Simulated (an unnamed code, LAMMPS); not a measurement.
## Mg2+ TFSI- in gamma-butyrolactone at 330 K (110 atoms): a reference run and its variants

Density of this cell: 1.69 g/cm³. The cell holds 110 atoms: 4 N, 8 S, 24 O, 24 C, 24 F, 24 H and 2 Mg. Its edges and angles: a = 11.410 Å, b = 11.410 Å, c = 11.410 Å, α = 90.0°, β = 90.0°, γ = 90.0°. 4 gamma-butyrolactone, 2 Mg2+, 4 TFSI- placed at random, at 1.69 g/cm³; overlaps pushed apart, then 10 ps at 550 K with divalent ions of Li, Roberts, Chakravorty and Merz (J. Chem. Theory Comput. 9, 2733 (2013)); MMFF94 bonds, angles, torsions, charges and radii (Halgren, J. Comput. Chem. 17, 490 (1996)) in harmonic and 12-6 forms; charges of ions scaled by 0.8. Snapshot after 30 ps at 330 K and fixed volume.

Geometry: as built.

Reference run: Kohn-Sham DFT, PBE+D4, PAW (set soft_2), plane waves (unnamed code), cutoff 420 eV, Γ point, fixed occupations.

```
r.m.s. force component                           : 1.12 eV/Å
pressure                                         : 1.972 GPa
gap (highest filled to lowest empty level) : 4.06 eV
SCF cycles                                       : 11
time                                             : 20 s on 4 threads of Arm Neoverse V2, shared host
```

**Question.** The same geometry is run again with each of these changes. How far do the results move, and how long does each run take?
- functional HSE06+D4
- spin polarised
- dispersion D3(BJ)
- support functions low
- cutoff 500 eV
- functional revPBE+D4
- cutoff 250 eV
- charge -1 (smearing 0.025 eV, spin polarised)
- basis.ecutrho_ratio = 8, scf.occupations.method = "gaussian" and scf.occupations.width = 0.01

Each row is set against the plane-wave reference (Kohn-Sham DFT, PBE+D4, PAW (set soft_2), plane waves; r.m.s. force component 1.12 eV/Å). Energies are set beside the reference only for runs with its functional, potentials and electron count. The program adds a Pulay correction for the finite basis to its stress, so pressure follows the cutoff otherwise than in a code without one. Times are for 4 threads of Arm Neoverse V2, shared host. The reference's time includes grids, which some other runs skip.

```
                                                                                          run  Δ force, r.m.s. (meV/Å)  share of r.m.s. force (%)  Δ energy (meV/atom)  Δ pressure (GPa)  Δ gap (eV)  cycles     time  host memory (GiB)
                                                                                    reference                        -                          -                    -                 -           -      11     20 s                1.9
                                                                          functional HSE06+D4                      477                       42.6                    -             -4.09        1.91      19  4.5 min                4.6
                                                                             spin polarised §                    0.021                     0.0019                    0                 0           0      12     22 s                2.2
                                                                            dispersion D3(BJ)                     9.71                      0.867                    -             0.105           0      11     18 s                1.9
                                                                        support functions low                     5.27                      0.471                -5.90           -0.0165     -0.0022      12  2.5 min                3.9
                                                                                cutoff 500 eV                     3.34                      0.298                -3.68            0.0011     -6.0e-4      11     24 s                2.4
                                                                         functional revPBE+D4                     76.9                       6.86                    -             0.576      0.0048      11     19 s                1.9
                                                                                cutoff 250 eV                      357                       31.9                 1256              2.36      0.0509      10     11 s                1.1
                                                charge -1 (smearing 0.025 eV, spin polarised)                      203                       18.1                    -                 -           -      39     76 s                3.1
basis.ecutrho_ratio = 8, scf.occupations.method = "gaussian" and scf.occupations.width = 0.01                    0.005                     5.0e-4              -0.0042                 0           0      11     21 s                2.7
```

§ No starting moments were typed, so this run doesn't test for magnetism.

Among the changes of functional, dispersion, potentials or spin set against this reference that can be judged, functional HSE06+D4 moves the forces most, by 477 meV/Å r.m.s. (43 %). Left aside, for changing more than the model or being in doubt: spin polarised (0.021 meV/Å). Among numerical settings the force difference runs from 0.005 meV/Å (basis.ecutrho_ratio = 8, scf.occupations.method = "gaussian" and scf.occupations.width = 0.01) to 357 meV/Å (cutoff 250 eV). At 110 atoms the run with support functions low takes roughly 7.5 times the time of plane waves (whose run also made extra analyses, so the like-for-like ratio is larger), in 12 SCF cycles against 11. Differences between support functions and plane waves include what basis error the plane-wave run still has. The gap changes by +1.91 eV with HSE06 (besides, the parameters of the dispersion term change with the functional). 

[Logs are printed without paths, hosts, clocks, repeated set-up lines and the standing remarks that a program may print on its own settings, such as how far it seeks lower states.]

[Hosts, paths, dates, database ids (printed as entryN), source tags and the programs' standing remarks are cut or masked in the printed files.]

[The MMFF94 radii named for the starting cell were scaled by 0.96; in molecules described by MMFF94, hydrogen bound to N, O or S took a small fixed 12-6 site in their place.]
